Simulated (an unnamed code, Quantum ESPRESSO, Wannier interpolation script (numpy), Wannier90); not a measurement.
# Berry curvature and Hall response of FeNi, part 3 of 4

Wanted: a Wannier model of FeNi with spin–orbit coupling, checked against the run, and its Hall response.

Quantum ESPRESSO and Wannier90; PBE, plane waves, spinors with spin–orbit coupling; Wannier interpolation.

So far. Step 2 (The state with spin–orbit coupling): The run ends ferromagnetic, in the typed pattern.

### 9. Berry-phase sums

Level of this step: Wannier interpolation of PBE plane-wave DFT on spinors with spin-orbit coupling, PseudoDojo norm-conserving fully relativistic potentials; rigid bands, intrinsic parts; majority spin along the axis (Wannier interpolation script (numpy)).

Now the model is summed over the zone. Several meshes show the convergence; the finer ones use the symmetry of the state to skip equivalent points.

A script takes Wannier90's subspace and gauge as they are, with no iterations of its own, and reads the exact spin matrices. Pairs of states closer than 0.02 eV are damped in the spin and orbital sums (the key broadening serves the optics alone). Meshes are rounded to multiples of the Wannier mesh, and the results are averaged over the point group, which imposes its zeros and equalities. Vectors are given as (σ_yz, σ_zx, σ_xy). The axis is that of the majority spin, which the programs print as a positive magnetization (up less down electrons); the magnetic moment of electrons points against their spin, so papers that count along it give the other sign.

File berry.in:

```
seed = w
model = wannier90
reduce_mesh = true
fermi_energy = 18.59107
temperature = 300
threads = 2
electrons = 18
moments = 0.000 -0.000 2.681  0.000 0.000 0.668
meshes = 18 18 12  36 36 24  54 54 36
outer_window = 9.42 69.23
frozen_window = 9.42 21.59
broadening = 0.2
plane = -0.0 -0.5 -0.5  0 1 0  0 0 1
plane_points = 61
node_window = 0.2
node_mesh = 14
```

Run with:

```console
> python berry.py berry.in
```

What it wrote:

```text
Wannier interpolation of Berry-phase quantities

 bands 74, functions 36, k-points 144 (6 6 4), neighbours 8
 states in the outer window: 60 to 73; frozen: 20 to 24
 subspace: Omega_I = 19.2144 A^2 [...]; least singular value of the projections 2.38e-01; [...]; share on the trial orbitals 0.9785
 total spread 24.1866 A^2
   n      centre (A)                     spread (A^2)
   1   -0.5924   -0.0001   -0.0107     0.7871
   2    0.0090    0.4305    0.4441     0.8037
   3   -0.0033    0.1201    0.5725     0.8366
   4    0.0050    0.4328   -0.4370     0.8013
   5    0.5935   -0.0024   -0.0055     0.7876
   6   -0.6247    0.0041    0.0049     0.7975
[...]
sums are averaged over 8 operations of the point group (4 with time reversal)
 Fermi level of the model for 18 electrons at 300 K: 18.5638 eV (-27 meV from the typed one)
 model ready after 9 s

 anomalous Hall conductivity at the Fermi level (S/cm)
   mesh            T = 0: yz          zx          xy    |  T: yz          zx          xy       seconds   points summed
   18   18   12          0.0         0.0      -580.3  |         0.0         0.0      -472.5       5.4      3888
   36   36   24          0.0         0.0      -606.7  |         0.0         0.0      -911.3       9.4      7488
   54   54   36          0.0         0.0      -675.1  |         0.0         0.0      -607.1      22.5     18000
 mesh 18 18 12: spin Hall z:xy x:yz y:zx      65.5     491.9     374.0; orbital     619.0    1834.9    1023.8; Nernst   0.000   0.000   0.715
 mesh 36 36 24: spin Hall z:xy x:yz y:zx      -6.3     337.4     317.8; orbital     631.2    1721.5     933.1; Nernst   0.000   0.000  -2.919
 mesh 54 54 36: spin Hall z:xy x:yz y:zx     -31.5     596.0     171.6; orbital     659.1    1650.5     994.4; Nernst   0.000   0.000   0.998
 largest part removed by the averaging on the shifted mesh 18 18 12 (noise of model and mesh): ahc 58, shc 238, ohc 185

 at the Fermi level, T = 300 K: states below 17.998, density of states 1.899 /eV a cell
 anomalous Nernst conductivity yz zx xy (A/(m K)):     0.000     0.000     0.998
 plasma energies xx yy zz (eV):    6.411    6.603    5.757
 spin moment of the model (muB):    0.000    0.000    3.319
 orbital moment about the atoms (muB):   0.0000   0.0000   0.1052
 spin Hall conductivity ((hbar/e) S/cm); rows current, columns field
   x         0.0        0.0        0.0
             0.0        0.0      596.0
             0.0      -68.9        0.0
   y         0.0        0.0    -1054.8
             0.0        0.0        0.0
           171.6        0.0        0.0
   z         0.0      -31.5        0.0
            44.8        0.0        0.0
             0.0        0.0        0.0
 orbital (atom-centred) Hall conductivity ((hbar/e) S/cm); rows current, columns field
   x         0.0        0.0        0.0
             0.0        0.0     1650.5
             0.0    -1076.0        0.0
   y         0.0        0.0    -1048.5
             0.0        0.0        0.0
           994.4        0.0        0.0
   z         0.0      659.1        0.0
          -894.9        0.0        0.0
             0.0        0.0        0.0
[...]
curvature map on 61 x 61 points: largest |Omega| x y z (A^2)     3178.6     2414.8     5257.0

 touching points of neighbouring bands within 0.2 eV: 39 found (18 s; the search isn't exhaustive)
    k (fractional)              lower band  E-EF (eV)  Chern number
  -0.4828   0.0110   0.4999       19       0.030 line or unresolved
   0.0045  -0.4882  -0.4885       19       0.054 line or unresolved
   0.4389  -0.3481   0.0003       16       0.063 line or unresolved
  -0.3348   0.4294   0.0000       16      -0.041 line or unresolved
  -0.3506  -0.1965   0.0000       18       0.094 line or unresolved
  -0.2056  -0.3465  -0.0003       18       0.124 line or unresolved
  -0.1393  -0.0248  -0.3070       20       0.100 line or unresolved
  -0.0237  -0.1398  -0.3062       20       0.101 line or unresolved
  -0.0153  -0.0151   0.0849       20       0.108 line or unresolved
  -0.4525   0.0658   0.4995       18       0.092 line or unresolved
   0.1416   0.3667   0.0000       18      -0.152 line or unresolved
   0.3630   0.1583   0.0000       18      -0.073 line or unresolved
  -0.4112   0.0912   0.0007       18      -0.077 line or unresolved
  -0.2487  -0.3154  -0.0024       18       0.149 line or unresolved
  -0.2952  -0.2665   0.0061       18       0.090 line or unresolved
   0.1873   0.1331   0.4998       19      -0.139 line or unresolved
  -0.4191   0.1975  -0.4995       17      -0.145 line or unresolved
  -0.4068   0.0725   0.0011       18      -0.148 line or unresolved
  -0.4489   0.3628  -0.0003       16       0.171 line or unresolved
   0.0087  -0.4567  -0.4248       18      -0.192       +1
  -0.4756   0.0176   0.4994       17      -0.078 line or unresolved
   0.0247  -0.4866  -0.4998       17      -0.011 line or unresolved
  -0.4101   0.0868   0.0008       18      -0.094 line or unresolved
  -0.2231   0.2231   0.3753       20       0.185       +1
   0.3554  -0.4440   0.0002       16       0.119 line or unresolved
   0.2230  -0.2230   0.3747       20       0.184       +1
  -0.2994  -0.0363  -0.4997       19      -0.184 line or unresolved
   0.0211   0.1382   0.3035       20       0.089 line or unresolved
   0.1411   0.0233   0.3071       20       0.104 line or unresolved
  -0.5000   0.5000   0.2498       15      -0.198 line or unresolved
  -0.0347  -0.0765  -0.0027       19      -0.183 line or unresolved
   0.3748  -0.1152  -0.0003       18      -0.122 line or unresolved
  -0.0233  -0.1359   0.3037       20       0.082 line or unresolved
  -0.1923  -0.1285  -0.4998       19      -0.140 line or unresolved
   0.0350   0.0761   0.0028       19      -0.183 line or unresolved
   0.1029   0.0916  -0.3264       20       0.164 line or unresolved
  -0.2234   0.0847   0.0001       19       0.127 line or unresolved
  -0.1347  -0.0213   0.3013       20       0.074 line or unresolved
   0.2227  -0.0838  -0.0004       19       0.123 line or unresolved

 done after 72 s
```

Elapsed: 72 s, on 2 threads of Arm Neoverse V2, shared host; peak memory 0.6 GiB; 1.9 min of CPU time.

Counting electrons on the dense mesh moves the Fermi energy by -27 meV from the typed one; the mesh and smearing of the self-consistent run and the miss of the model all enter. All sums of the script use the moved value.

The model follows the run's bands within 1.5 eV of the Fermi energy to 11 meV r.m.s. and 96 meV at worst, inside the 50 and 400 meV that were set as limits.

On the meshes from coarse to fine the Hall conductivity along the spin axis at 300 K reads -473, -911 and -607 S/cm. The last step changes it by about 50 %, so the sum is not converged.

On the meshes from coarse to fine the spin Hall component z:xy at 300 K reads 66, -6 and -32 (hbar/e) S/cm. The last step changes it by about 80 %, so the sum is not converged.

T = 300 K, mesh [54, 54, 36]. The anomalous Hall conductivity, xy by shift of the Fermi energy, zero at the neutral filling:

shift of the Fermi energy (eV), anomalous Hall conductivity, xy (S/cm) and a bar from the least value:
```
    -1.50       -796 ###########
    -1.35       -822 ###########
    -1.20      -1356 
    -1.05       -334 #####################
    -0.95       -840 ##########
    -0.80      -1089 #####
    -0.65      -1146 ####
    -0.50       -651 ##############
    -0.35       -719 #############
    -0.20       -407 ###################
    -0.05       -484 ##################
     0.00       -607 ###############
     0.05       -610 ###############
     0.20       -524 #################
     0.35       -211 #######################
     0.50       -148 ########################
     0.65        131 ##############################
     0.80         85 #############################
     0.95        -72 ##########################
     1.05         32 ############################
     1.20       -209 #######################
     1.35       -280 ######################
     1.50         51 ############################
```

T = 300 K, mesh [54, 54, 36]. Table of spin Hall conductivity, z:xy by shift of the Fermi energy, zero at the neutral filling:

shift of the Fermi energy (eV), spin Hall conductivity, z:xy ((hbar/e) S/cm) and a bar from the least value:
```
    -1.50       -446 
    -1.40         21 ##############
    -1.30        548 #############################
    -1.20        585 ##############################
    -1.10        380 ########################
    -1.00        197 ###################
    -0.90        108 ################
    -0.80        219 ###################
    -0.65        449 ##########################
    -0.55        438 ##########################
    -0.45        402 #########################
    -0.35        237 ####################
    -0.25        148 #################
    -0.15         61 ###############
    -0.05         18 ##############
     0.00        -32 ############
     0.05        -27 ############
     0.15        -52 ###########
     0.25          7 #############
     0.35         51 ##############
     0.45         61 ###############
     0.55         71 ###############
     0.65        118 ################
     0.80        120 ################
     0.90         73 ###############
     1.00         88 ################
     1.10         33 ##############
     1.20          7 #############
     1.30        -42 ############
     1.40          4 #############
     1.50         51 ##############
```

Sign(Ω) log10(1 + |Ω|/Å²), Ω along z of the filled states over k along [0.0, 1.0, 0.0] and k along [0.0, 0.0, 1.0].

Ten even steps from '0' (-0.65) to '9' (0.54), each cell a mean:
```
775555555444555555445555555677
455555555444555555445555555553
865555555544555555445555555568
875555555544555555545555555578
785555555555555555555555555587
775555555566555555665555555577
676555555567875568765555555676
666555555667997799765555555666
666555555667777788765555555666
666555555656763378655555555666
666555555555650056555555555666
666555555555540056555555555666
666555555556642267655555555666
666555555667776687765555555666
666555555677996699765555555666
676555555667865578765555555676
775555555567555555765555555577
785555555555555555555555555587
775555555544555555445555555577
865555555444555555444555555568
355555555444555555444555555553
675555555444555555444555555676
```
Columns: k along [0.0, 1.0, 0.0] from -0.5 to 0.5; rows upwards: k along [0.0, 0.0, 1.0] from -0.5 to 0.5.

Touching points found near the Fermi energy:

```
     k1       k2        k3  lower band of the model  E - EF (eV)  Chern number (0: line or unresolved)
-0.4828    0.011    0.4999                       19         0.03                                     0
 0.0045  -0.4882   -0.4885                       19        0.054                                     0
 0.4389  -0.3481   3.00e-4                       16        0.063                                     0
-0.3348   0.4294         0                       16       -0.041                                     0
-0.3506  -0.1965         0                       18        0.094                                     0
-0.2056  -0.3465  -3.00e-4                       18        0.124                                     0
-0.1393  -0.0248    -0.307                       20          0.1                                     0
-0.0237  -0.1398   -0.3062                       20        0.101                                     0
-0.0153  -0.0151    0.0849                       20        0.108                                     0
-0.4525   0.0658    0.4995                       18        0.092                                     0
 0.1416   0.3667         0                       18       -0.152                                     0
  0.363   0.1583         0                       18       -0.073                                     0
-0.4112   0.0912   7.00e-4                       18       -0.077                                     0
-0.2487  -0.3154   -0.0024                       18        0.149                                     0
-0.2952  -0.2665    0.0061                       18         0.09                                     0
 0.1873   0.1331    0.4998                       19       -0.139                                     0
-0.4191   0.1975   -0.4995                       17       -0.145                                     0
-0.4068   0.0725    0.0011                       18       -0.148                                     0
-0.4489   0.3628  -3.00e-4                       16        0.171                                     0
 0.0087  -0.4567   -0.4248                       18       -0.192                                     1
-0.4756   0.0176    0.4994                       17       -0.078                                     0
 0.0247  -0.4866   -0.4998                       17       -0.011                                     0
-0.4101   0.0868   8.00e-4                       18       -0.094                                     0
-0.2231   0.2231    0.3753                       20        0.185                                     1
 0.3554   -0.444   2.00e-4                       16        0.119                                     0
  0.223   -0.223    0.3747                       20        0.184                                     1
-0.2994  -0.0363   -0.4997                       19       -0.184                                     0
 0.0211   0.1382    0.3035                       20        0.089                                     0
 0.1411   0.0233    0.3071                       20        0.104                                     0
   -0.5      0.5    0.2498                       15       -0.198                                     0
-0.0347  -0.0765   -0.0027                       19       -0.183                                     0
 0.3748  -0.1152  -3.00e-4                       18       -0.122                                     0
-0.0233  -0.1359    0.3037                       20        0.082                                     0
-0.1923  -0.1285   -0.4998                       19        -0.14                                     0
  0.035   0.0761    0.0028                       19       -0.183                                     0
 0.1029   0.0916   -0.3264                       20        0.164                                     0
-0.2234   0.0847   1.00e-4                       19        0.127                                     0
-0.1347  -0.0213    0.3013                       20        0.074                                     0
 0.2227  -0.0838  -4.00e-4                       19        0.123                                     0
```

(Continued in part 4 of 4.)

[Logs and program files are shortened in this print: banners, set-up blocks, solver, clock and traceback lines can be left out without a mark of their own.]

[Logs are printed without paths, hosts, clocks, repeated set-up lines and the standing remarks that a program may print on its own settings, such as how far it seeks lower states.]

[Hosts, paths, dates, database ids (printed as entryN), source tags and the programs' standing remarks are cut or masked in the printed files.]

[Where a cell is said to come from a database of computed structures, the database is the Materials Project.]

[Lattice constants of own cells that a recipe calls measured were typed without a cited source.]

[This study's Quantum ESPRESSO runs used version 7.5.]
